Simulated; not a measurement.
# Localised basis functions on fluorite-type ScH2, an end member of the NbH2–ScH2 series (96 atoms), part 2 of 2

Aim: test how closely localised support functions follow the reference on fluorite-type ScH2, an end member of the NbH2–ScH2 series (96 atoms), and at what cost. A setting counts as converged where the r.m.s. difference of forces stays under 1 % of the r.m.s. force.

Kohn-Sham DFT, PBE, PAW (set soft_2), plane waves.

So far. Step 3 (Support functions low): Forces differ from the reference by 0.31 meV/Å r.m.s., 0.23 % of their size, well within a tolerance of 1 %; the energy by -1.7 meV/atom. Step 4 (Support functions medium): Forces differ from the reference by 0.30 meV/Å r.m.s., 0.22 % of their size, well within a tolerance of 1 %; the energy by -1.7 meV/atom.

### 6. Support functions medium, radius 3.24 Å

Level of this step: Kohn-Sham DFT, PBE, PAW (set soft_2), localised support functions (medium).

The radius confines each support function; a larger one gives more freedom and more work per atom.

Contents of input.yaml:

```yaml
crystal:
  lattice:
    - [9.5664, 0.0, 0.0]
    - [0.0, 9.5664, 0.0]
    - [0.0, 0.0, 9.5664]
  atoms:
    [... the 96 atom lines of step 2 ...]
kpoints:
  mp_grid: { grid: [2, 2, 2] }
hamiltonian:
  xc: pbe
scf:
  occupations: { method: fermi_dirac, width: 0.05 }
  eigensolver: { kind: { support_functions: { accuracy: medium, radius: 3.24 } } }
  max_iter: 150
output:
  forces: true
  eigenvalues: true
```

The run is started by

```
dft run input.yaml --threads 8 --pin off --max-ram 15872MiB --backend cpu --events-out ev --progress --plain --runs-dir out
```

Numbers of over 12 decimals in the logs are rounded to 6 here.

The log of the run:

```text
[...]
Crystal: 96 atoms, lattice volume = 875.479 Å³
Basis set: ecut = 420 eV, 17071 PW (Γ), exchange–correlation on 128×128×128 points (8 copies of the dense FFT grid, shifted against one another)
Bands: 250, of which v1, the nominal top of the filled ones, is band 208 counted from 1 (207 counted from 0)
Symmetry: 1 space group operations
k-points: 8
[...]
SCF iter   1: F=—  HF=-69407.222302 eV  |F-HF|=—  |Δ(HF+E_count)|=         —  Δρ=8.31e-2  dr2=5.18e1  ethr=1.00e-1
[...]
SCF iter  10: F=-69426.862055 eV  HF=-69426.862055 eV  |F-HF|=2.59e-7  |Δ(HF+E_count)|=   2.21e-6  Δρ=7.45e-6  dr2=8.04e-7  ethr=1.60e-9
SCF 1 converged in 10 iterations: F = -69426.893129 eV  dr2 = 8.04e-7
[...]
SCF converged after 10 iterations
[...]
Free energy (F): -69426.893129 eV
[...]
Internal energy: -69426.714967 eV  (E = F + TS)
E sigma→0 (E₀):  -69426.804048 eV
Entropy (-TS):   -0.178162 eV (-1.856 meV/atom)
Fermi energy:    9.111604 eV
[...]
Σ components = -69426.893129   (vs F -69426.893129, Δ=0.00e0)
--- Forces (eV/Å), atoms counted from 1 ---
  atom   1  Sc    -0.31634310    -0.36946203     0.50599961
  atom   2  H      0.10733536    -0.03053375    -0.07702494
  atom   3  H     -0.07228246    -0.06034474    -0.15297510
  atom   4  Sc    -0.29590179     0.05667274     0.34220470
[...]
atom  96  H     -0.04672306     0.00061988     0.16643036
  max |Σ_I F_I| component: 1.06e-2 eV/Å
--- Band table (eV; the first three rows and the last of 8) ---
[...]
```

Elapsed: 64 s, on 8 threads of Arm Neoverse V2, shared host; peak memory 2.1 GiB; 7.9 min of CPU time.

Keys that differ from the reference: support_functions.accuracy = "medium", support_functions.radius = 3.24 and scf.max_iter = 150.

Forces differ from the reference by 0.35 meV/Å r.m.s., 0.25 % of their size, well within a tolerance of 1 %; the energy by -1.7 meV/atom.

### 7. Support functions medium, radius 3.47 Å

The radius confines each support function; a larger one gives more freedom and more work per atom.

input.yaml, the sections that differ from step 6:

```yaml
scf:
  occupations: { method: fermi_dirac, width: 0.05 }
  eigensolver: { kind: { support_functions: { accuracy: medium, radius: 3.47 } } }
  max_iter: 150
# crystal, kpoints, hamiltonian, output: as in step 6
```

The log of the run:

```text
[...]
Crystal: 96 atoms, lattice volume = 875.479 Å³
Basis set: ecut = 420 eV, 17071 PW (Γ), exchange–correlation on 128×128×128 points (8 copies of the dense FFT grid, shifted against one another)
Bands: 250, of which v1, the nominal top of the filled ones, is band 208 counted from 1 (207 counted from 0)
Symmetry: 1 space group operations
k-points: 8
[...]
SCF iter   1: F=—  HF=-69411.468956 eV  |F-HF|=—  |Δ(HF+E_count)|=         —  Δρ=8.28e-2  dr2=5.15e1  ethr=1.00e-1
[...]
SCF iter  10: F=-69426.877620 eV  HF=-69426.877620 eV  |F-HF|=2.74e-7  |Δ(HF+E_count)|=   2.67e-6  Δρ=7.85e-6  dr2=8.41e-7  ethr=1.52e-9
SCF 1 converged in 10 iterations: F = -69426.893555 eV  dr2 = 8.41e-7
[...]
SCF converged after 10 iterations
[...]
Free energy (F): -69426.893555 eV
[...]
Internal energy: -69426.715321 eV  (E = F + TS)
E sigma→0 (E₀):  -69426.804438 eV
Entropy (-TS):   -0.178234 eV (-1.857 meV/atom)
Fermi energy:    9.111346 eV
[...]
Σ components = -69426.893555   (vs F -69426.893555, Δ=0.00e0)
--- Forces (eV/Å), atoms counted from 1 ---
  atom   1  Sc    -0.31692215    -0.37019116     0.50514684
  atom   2  H      0.10764009    -0.03048372    -0.07684481
  atom   3  H     -0.07211649    -0.06029235    -0.15285923
  atom   4  Sc    -0.29684288     0.05564522     0.34120697
[...]
atom  96  H     -0.04652227     0.00080365     0.16659926
  max |Σ_I F_I| component: 1.12e-2 eV/Å
--- Band table (eV; the first three rows and the last of 8) ---
[...]
```

Elapsed: 68 s, on 8 threads; peak memory 2.4 GiB; 8.5 min of CPU time.

Keys that differ from the reference: support_functions.accuracy = "medium", support_functions.radius = 3.47 and scf.max_iter = 150.

Forces differ from the reference by 0.32 meV/Å r.m.s., 0.23 % of their size, well within a tolerance of 1 %; the energy by -1.7 meV/atom. It took 68 s and 10 cycles; the reference's time can't be set against it, since the two runs asked for unlike analyses.

### 8. The ladder side by side

Differences are against the plane-wave reference (Kohn-Sham DFT, PBE, PAW (set soft_2), plane waves), whose r.m.s. force component is 0.138 eV/Å. Energies are set beside the reference only for runs with its functional, potentials and electron count. Times are for 8 threads of Arm Neoverse V2, shared host. The reference's time includes the DOS, the stress and grids, which some other runs skip.

| run | Δ force, r.m.s. (meV/Å) | share of r.m.s. force (%) | Δ energy (meV/atom) | cycles | time | host memory (GiB) |
| --- | --- | --- | --- | --- | --- | --- |
| reference | - | - | - | 6 | 46 s | 9.2 |
| support functions low | 0.311 | 0.226 | -1.72 | 9 | 59 s | 2.2 |
| support functions medium | 0.304 | 0.221 | -1.72 | 10 | 63 s | 2.2 |
| support functions medium, radius 3.24 Å | 0.349 | 0.253 | -1.73 | 10 | 64 s | 2.1 |
| support functions medium, radius 3.47 Å | 0.316 | 0.230 | -1.73 | 10 | 68 s | 2.4 |

### 9. The reference in detail

With the settings judged, the reference run is read for its physics.

Length of the force by element:

| element | coordination | atoms | mean length of the force (eV/Å) | spread | least | most |
| --- | --- | --- | --- | --- | --- | --- |
| H | all | 64 | 0.147 | 0.0612 | 0.0117 | 0.313 |
| Sc | all | 32 | 0.310 | 0.153 | 0.101 | 0.703 |

Löwdin charges by element (they lack the spilled electrons, 0.020 e an atom on average):

| element | coordination | atoms | mean charge (e) | spread | least | most |
| --- | --- | --- | --- | --- | --- | --- |
| H | all | 64 | -0.265 | 0.0021 | -0.269 | -0.261 |
| Sc | all | 32 | 0.590 | 0.0043 | 0.583 | 0.599 |

States in the cell by windows of 0.5 eV, zero at the Fermi level; the larger projections on atomic orbitals stand beside the total:

| from (eV) | to (eV) | total | Sc d | H s | Sc s |
| --- | --- | --- | --- | --- | --- |
| -10 | -9 | 0.0 | 0.0 | 0.0 | 0.0 |
| -9 | -8.5 | 0.4 | 0.0 | 0.2 | 0.2 |
| -8.5 | -8 | 2.8 | 0.0 | 1.3 | 1.5 |
| -8 | -7.5 | 3.5 | 0.1 | 1.7 | 1.6 |
| -7.5 | -7 | 2.0 | 0.0 | 1.1 | 0.8 |
| -7 | -6.5 | 11.5 | 0.9 | 6.5 | 3.8 |
| -6.5 | -6 | 7.1 | 1.6 | 4.0 | 1.4 |
| -6 | -5.5 | 4.9 | 1.0 | 3.0 | 0.8 |
| -5.5 | -5 | 23.0 | 5.6 | 14.4 | 2.4 |
| -5 | -4.5 | 15.0 | 5.5 | 9.2 | 0.1 |
| -4.5 | -4 | 36.0 | 10.8 | 24.1 | 0.1 |
| -4 | -3.5 | 11.5 | 4.8 | 6.5 | 0.1 |
| -3.5 | -3 | 3.7 | 1.7 | 1.9 | 0.0 |
| -3 | -2.5 | 2.0 | 0.9 | 1.1 | 0.0 |
| -2.5 | -2 | 2.9 | 1.3 | 1.6 | 0.0 |
| -2 | -1.5 | 2.3 | 1.3 | 0.8 | 0.1 |
| -1.5 | -1 | 4.9 | 4.4 | 0.0 | 0.3 |
| -1 | -0.5 | 9.2 | 8.3 | 0.3 | 0.2 |
| -0.5 | 0 | 17.2 | 15.8 | 0.3 | 0.2 |
| 0 | 0.5 | 4.9 | 4.2 | 0.2 | 0.1 |
| 0.5 | 1 | 18.4 | 17.4 | 0.1 | 0.2 |
| 1 | 1.5 | 25.5 | 25.0 | 0.1 | 0.0 |
| 1.5 | 2 | 21.8 | 21.1 | 0.1 | 0.2 |

The stored curve holds about 160 of the 416 electrons; the rest, give or take the few that broadening carries across the Fermi level, lie in deeper levels below its range.

The levels nearest the highest filled one (over half full), pooled over k-points and spins:

| level less the highest filled one (eV) | occupation |
| --- | --- |
| -0.0241 | 1.40 |
| -0.0195 | 1.36 |
| -0.0179 | 1.35 |
| -0.0111 | 1.29 |
| -0.0025 | 1.21 |
| 0 | 1.19 |
| 0.142 | 0.157 |
| 0.260 | 0.016 |
| 0.262 | 0.015 |
| 0.276 | 0.012 |
| 0.280 | 0.011 |
| 0.290 | 0.009 |

Electrostatic potential energy in the ac plane at fractional y = 0.121, with atoms of H within 0.2 Å of it. With pseudopotentials it is smooth inside the atoms' cores, unlike the true potential.

Ten even steps from '_' (-27 eV) to '@' (10 eV), each cell a mean:
```
%%%%@@@@@@@@@@@@@@@@@@@@@@%%%%@@@@@@@@@@@@@@@@@@@@@@%%
@@@@@@##%%@@@@@@@@@@%%@@@@@@@@@@%%%%@@@@@@@@@@%%%%@@@@
@@@@**__--@@@@@@@@==__++@@@@@@@@--__##@@@@@@%%....%%@@
@@@@%%==##@@@@@@@@##--##@@@@@@@@**--%%@@@@@@@@==++@@@@
@@@@@@@@@@@@@@@@@@@@@@@@@@@@@@@@@@@@@@@@@@@@@@@@@@@@@@
@@@@@@@@@@@@%%%%@@@@@@@@@@%%@@@@@@@@@@%%%%%%@@@@@@@@@@
@@@@@@@@@@@@%%%%@@@@@@@@@@@@@@@@@@@@@@%%%%@@@@@@@@@@@@
@@@@@@%%@@@@@@@@@@%%%%@@@@@@@@@@%%%%@@@@@@@@@@%%%%@@@@
@@@@**__==@@@@@@@@--__**@@@@@@@@--__##@@@@@@%%__::%%@@
@@@@##--**@@@@@@@@**==%%@@@@@@@@**==%%@@@@@@@@==++@@@@
@@@@@@@@@@@@@@@@@@@@@@@@@@@@@@@@@@@@@@@@@@@@@@@@@@@@@@
%%%%@@@@@@@@@@@@@@@@@@@@%%%%%%@@@@@@@@@@@@@@@@@@@@@@%%
%%@@@@@@@@@@@@@@@@@@@@@@@@%%%%@@@@@@@@@@@@@@@@@@@@@@%%
@@@@@@##%%@@@@@@@@@@%%@@@@@@@@@@%%%%@@@@@@@@@@##%%@@@@
@@@@**__--@@@@@@@@==__++@@@@@@%%::__%%@@@@@@##__::@@@@
@@@@%%==##@@@@@@@@##--##@@@@@@@@++==@@@@@@@@@@++**@@@@
@@@@@@@@@@@@@@@@@@@@@@@@@@@@@@@@@@@@@@@@@@@@@@@@@@@@@@
@@@@@@@@@@@@%%%%@@@@@@@@@@@@@@@@@@@@@@%%%%%%@@@@@@@@@@
@@@@@@@@@@@@@@@@@@@@@@@@@@@@@@@@@@@@@@%%%%%%@@@@@@@@@@
@@@@@@%%@@@@@@@@@@@@%%@@@@@@@@@@%%%%@@@@@@@@@@%%%%@@@@
@@@@**__==@@@@@@@@==__**@@@@@@@@--__##@@@@@@%%__::%%@@
@@@@%%==##@@@@@@@@**--##@@@@@@@@**--%%@@@@@@@@==++@@@@
@@@@@@@@@@@@@@@@@@@@@@@@@@@@@@@@@@@@@@@@@@@@@@@@@@@@@@
%%%%@@@@@@@@@@@@@@@@@@@@%%%%%%@@@@@@@@@@@@@@@@@@@@@@%%
```
Columns run along a (9.6 Å; values clipped at the 3rd and 97th percentile), rows up along c (9.6 Å). Atoms in or near the plane, at fractional coordinates: H at (0.12, 0.13), H at (0.37, 0.13), H at (0.38, 0.38), H at (0.12, 0.38), H at (0.12, 0.62), H at (0.37, 0.63), H at (0.38, 0.88), H at (0.12, 0.88), H at (0.63, 0.12), H at (0.87, 0.12), H at (0.87, 0.38), H at (0.62, 0.38), H at (0.63, 0.63), H at (0.87, 0.63) and more.

Valence density in the ac plane at fractional y = 0.121, with atoms of H within 0.2 Å of it. It is the smooth field of the valence electrons, not physical close to the nuclei.

Ten even steps from '0' (0.1 e/Å³) to '9' (1.5 e/Å³), each cell a mean:
```
000000000000000000000000000
001320000221000022100012210
014951001594100169300028720
002531000353000146200015510
000100000010000011000001100
000000000000000000000000000
000000000000000000000000000
001210000221000023100012210
014951001594100169300028720
003641001352000145200025410
000110000010000001000001100
000000000000000000000000000
000000000000000000000000000
001320000221000122100013210
014951001594100279200039720
002531000353000145100024310
000100000010000011000001000
000000000000000000000000000
000000000000000000000000000
001320000221000022100012210
014951001594100169300028720
002531001353000145200025410
000100000010000011000001100
000000000000000000000000000
```
Columns run along a (9.6 Å), rows up along c (9.6 Å). Atoms in or near the plane, at fractional coordinates: H at (0.12, 0.13), H at (0.37, 0.13), H at (0.38, 0.38), H at (0.12, 0.38), H at (0.12, 0.62), H at (0.37, 0.63), H at (0.38, 0.88), H at (0.12, 0.88), H at (0.63, 0.12), H at (0.87, 0.12), H at (0.87, 0.38), H at (0.62, 0.38), H at (0.63, 0.63), H at (0.87, 0.63) and more.

Mean Löwdin charges: H -0.26, Sc +0.59 e (they miss 0.47 % of the electrons, so they add up to more than the cell's charge). Within 0.4 eV of the Fermi level the largest share is Sc d (96 % of the projected weight).

### 10. Local order

Bonds and neighbours are counted at the geometry of the runs.

Density 2.85 g/cm³, 9.120 Å³ an atom.

Pair distribution functions g(r), in bins of 0.1 Å:

| r (Å) | total | H-H | H-Sc | Sc-Sc |
| --- | --- | --- | --- | --- |
| 1.95 | 0.00 | 0.00 | 0.00 | 0.00 |
| 2.05 | 7.88 | 0.00 | 17.70 | 0.00 |
| 2.15 | 1.14 | 0.00 | 2.56 | 0.00 |
| 2.25 | 0.00 | 0.00 | 0.00 | 0.00 |
| 2.35 | 3.15 | 7.09 | 0.00 | 0.00 |
| 2.45 | 1.92 | 4.33 | 0.00 | 0.00 |
| 2.55 | 0.00 | 0.00 | 0.00 | 0.00 |
| 2.65 | 0.00 | 0.00 | 0.00 | 0.00 |
| 2.75 | 0.00 | 0.00 | 0.00 | 0.00 |
| 2.85 | 0.00 | 0.00 | 0.00 | 0.00 |
| 2.95 | 0.00 | 0.00 | 0.00 | 0.00 |
| 3.05 | 0.00 | 0.00 | 0.00 | 0.00 |
| 3.15 | 0.00 | 0.00 | 0.00 | 0.00 |
| 3.25 | 0.01 | 0.03 | 0.00 | 0.00 |
| 3.35 | 5.59 | 8.49 | 0.00 | 16.30 |
| 3.45 | 2.01 | 2.90 | 0.00 | 6.49 |
| 3.55 | 0.00 | 0.00 | 0.00 | 0.00 |
| 3.65 | 0.00 | 0.00 | 0.00 | 0.00 |
| 3.75 | 0.00 | 0.00 | 0.00 | 0.00 |
| 3.85 | 0.06 | 0.00 | 0.14 | 0.00 |
| 3.95 | 6.48 | 0.00 | 14.60 | 0.00 |
| 4.05 | 0.99 | 0.35 | 1.89 | 0.00 |
| 4.15 | 2.02 | 4.56 | 0.00 | 0.00 |
| 4.25 | 0.08 | 0.17 | 0.00 | 0.00 |
| 4.35 | 0.00 | 0.00 | 0.00 | 0.00 |
| 4.45 | 0.00 | 0.00 | 0.00 | 0.00 |
| 4.55 | 0.00 | 0.00 | 0.00 | 0.00 |
| 4.65 | 0.00 | 0.00 | 0.00 | 0.00 |
| 4.75 | 1.42 | 2.18 | 0.00 | 4.07 |
| 4.85 | 0.48 | 0.67 | 0.00 | 1.64 |
| 4.95 | 0.00 | 0.00 | 0.00 | 0.00 |
| 5.05 | 0.00 | 0.00 | 0.00 | 0.00 |
| 5.15 | 1.40 | 0.00 | 3.15 | 0.00 |
| 5.25 | 3.03 | 0.35 | 6.45 | 0.00 |
| 5.35 | 3.80 | 8.54 | 0.01 | 0.00 |
| 5.45 | 0.11 | 0.24 | 0.00 | 0.00 |
| 5.55 | 0.00 | 0.00 | 0.00 | 0.00 |
| 5.65 | 0.00 | 0.00 | 0.00 | 0.00 |
| 5.75 | 0.06 | 0.08 | 0.00 | 0.20 |
| 5.85 | 4.66 | 7.01 | 0.00 | 13.90 |
| 5.95 | 0.35 | 0.52 | 0.00 | 1.08 |
| 6.05 | 0.00 | 0.00 | 0.00 | 0.00 |
| 6.15 | 1.23 | 0.00 | 2.76 | 0.00 |
| 6.25 | 2.78 | 0.00 | 6.26 | 0.00 |

Bonds by pair of elements; cutoffs follow the first minimum of g(r), held within bounds set by covalent radii, and pairs that aren't listed don't count as bonded:

| pair A-B | cutoff (Å) | bonds | mean length (Å) | spread (Å) | shortest (Å) | B about A | A about B |
| --- | --- | --- | --- | --- | --- | --- | --- |
| H-Sc | 2.61 | 256 | 2.07 | 0.027 | 2 | 4 | 8 |

How many atoms have how many bonded neighbours:

| element | mean | 4 | 8 |
| --- | --- | --- | --- |
| H | 4 | 64 | 0 |
| Sc | 8 | 0 | 32 |

First main peaks of g(r), for some of the pairs, lie near 2.39 Å (H-H), 2.07 Å (H-Sc) and 3.38 Å (Sc-Sc). By these cutoffs all H atoms have 4 and all Sc atoms have 8 bonded neighbours.

Local excerpt of 11 atoms (numbers count through the whole input) about H36, picked at random; x, y, z are measured from there.

| atom | x | y | z | distance (Å) | bonds | Löwdin charge (e) | Fx | Fy | Fz (eV/Å) |
| --- | --- | --- | --- | --- | --- | --- | --- | --- | --- |
| H36 | 0.00 | 0.00 | 0.00 | 0.00 | 4 | -0.26 | -0.002 | -0.128 | -0.054 |
| Sc46 | 1.18 | 1.16 | 1.18 | 2.03 | 8 | 0.60 | 0.173 | 0.135 | 0.048 |
| Sc28 | -1.19 | 1.14 | -1.20 | 2.04 | 8 | 0.59 | -0.172 | 0.400 | -0.225 |
| Sc37 | -1.25 | -1.19 | 1.15 | 2.07 | 8 | 0.59 | 0.483 | -0.250 | 0.337 |
| Sc31 | 1.18 | -1.23 | -1.22 | 2.09 | 8 | 0.59 | 0.204 | 0.051 | -0.040 |
| H26 | -0.03 | -0.04 | -2.36 | 2.36 | 4 | -0.26 | 0.068 | 0.012 | -0.219 |
| H38 | 0.04 | -0.04 | 2.36 | 2.36 | 4 | -0.27 | -0.230 | 0.040 | 0.046 |
| H5 | -0.02 | -2.37 | -0.04 | 2.37 | 4 | -0.27 | -0.005 | -0.169 | 0.070 |
| H80 | -2.38 | -0.01 | -0.02 | 2.38 | 4 | -0.26 | -0.204 | -0.021 | -0.034 |
| H29 | 0.01 | 2.38 | -0.04 | 2.38 | 4 | -0.26 | -0.154 | -0.090 | 0.160 |
| H32 | 2.43 | -0.05 | -0.06 | 2.43 | 4 | -0.27 | -0.186 | 0.034 | 0.201 |

The column of bonds counts only the pairs H-Sc within 2.61 Å; other neighbours, such as metal atoms beside each other in a compound, aren't counted, and periodic images can show an atom twice.

### 11. Outcome

- free energy per atom: -723.1951 eV/atom
- density: 2.851 g/cm³
- pressure: -0.512 GPa
- r.m.s. force component: 0.1376 eV/Å
- wall time of the 5 DFT runs: 5 min

Against plane waves at 420 eV, the forces differ by 0.30 meV/Å (0.22 %) with support functions medium. At 96 atoms the fastest of the runs at a preset level, support functions low, takes roughly 1.3 times the time of plane waves (whose run also made extra analyses, so the like-for-like ratio is larger), in 9 SCF cycles against 6. Differences between support functions and plane waves include what basis error the plane-wave run still has. The force difference hardly changes among these support-function runs, which points to the basis of the plane-wave reference as its main source. As the radius goes from 3.24 to 3.47 Å, the force difference goes from 0.35 to 0.32 meV/Å (not steadily; the least is 0.30 at 3.34 Å), and the time from 64 s to 68 s.

25 levels are partly filled, by over 2 % (on the run's k-points): at this level the cell shows no clear gap. Counting bonds as in the table, all H atoms have 4 and all Sc atoms have 8 bonded neighbours.

Caveats: The geometry was built by rule, was displaced at random and isn't relaxed at this level: its force components are 0.14 eV/Å r.m.s.

[Logs are printed without paths, hosts, clocks, repeated set-up lines and the standing remarks that a program may print on its own settings, such as how far it seeks lower states.]

[Hosts, paths, dates, database ids (printed as entryN), source tags and the programs' standing remarks are cut or masked in the printed files.]
